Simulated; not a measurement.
# Gap against volume in glassy 85SiO2-15Na2O (mol %) (141 atoms)

Density of this cell: 2.52 g/cm³. The cell holds 141 atoms: 40 Si, 14 Na and 87 O. Cell: a = 12.162 Å, b = 12.322 Å, c = 12.484 Å, α = 89.1°, β = 89.2°, γ = 89.5°. The starting structure: 141 atoms (40 Si, 14 Na, 87 O) placed at random at 2.32 g/cm³, melted at 4000 K for 10 ps at fixed volume with the Morse and Coulomb pair potential with partial charges (Pedone, Malavasi, Menziani, Cormack and Segre, J. Phys. Chem. B 110, 11780 (2006)). Quenched from 4000 K to 300 K at 100 K/ps and fixed volume, held 10 ps at zero pressure.

Calculated with an electronic-structure code: Kohn-Sham DFT, PBEsol, PAW (set soft_2), plane waves; cutoff 420 eV, Γ point, fixed occupations. The relaxed cell was scaled evenly and the atoms were relaxed at each volume. The gap is that between the highest filled and the lowest empty Kohn-Sham level on the run's k-points.

| volume (Å³/atom) | gap (eV) |
| --- | --- |
| 11.938 | 3.725 |
| 12.469 | 3.622 |
| 12.867 | 3.551 |
| 13.265 | 3.453 |
| 13.663 | ? |
| 14.061 | 3.242 |

**Question.** Fit a straight line in ln V to the rows given and interpolate to the withheld row.

**Working.**

A volume deformation potential makes the spacing linear in u = ln(V/V0), with V0 = 13.265 Å³ the relaxed volume; v is the spacing.

| u = ln(V/V0) | v (eV) |
| --- | --- |
| -0.105361 | 3.7254 |
| -0.0618749 | 3.6216 |
| -0.0304590 | 3.551 |
| 0 | 3.4531 |
| 0.0582687 | 3.2422 |

With n = 5: mean u = -0.0278852, mean v = 3.51866, Σ(u − ū)² = 0.015364, Σ(u − ū)(v − v̄) = -0.045246. Slope b = -0.045246 / 0.015364 = -2.9448; intercept a = v̄ − b ū = 3.4365.

At the withheld volume u = 0.02956, and v = a + b u.

Prediction at 13.663: 3.349 eV. The run gave 3.345 eV, so the fit is high by 0.0044 eV (0.13 % of the value).

The slope, -2.94 eV, says that the spacing narrows on expansion. Among the rows given, the largest miss of the fit is at 12.867, by 0.025 eV (5.1 % of the range of the table).

Limits: The table spans 16 % in volume, wide for a linear law. Semilocal functionals tend to put gaps under measured ones. Only the Γ point is sampled. Atoms move by up to 0.9 Å in these relaxations, so the structure changes along the series. Defect or tail levels can set the spacing of a disordered cell.

Measured cost of this study's runs, whether or not they are used above (PBEsol, Na14Si40O87, 141 atoms, k-mesh 1×1×1, cutoff 420 eV), all on 4 threads of Arm Neoverse V1, shared host:

| run | runs | wall time |
| --- | --- | --- |
| SCF and DOS | 1 | 58 s |
| relaxation of atoms | 5 | 3.8 to 8.1 min each |

[Hosts, paths, dates, database ids (printed as entryN), source tags and the programs' standing remarks are cut or masked in the printed files.]
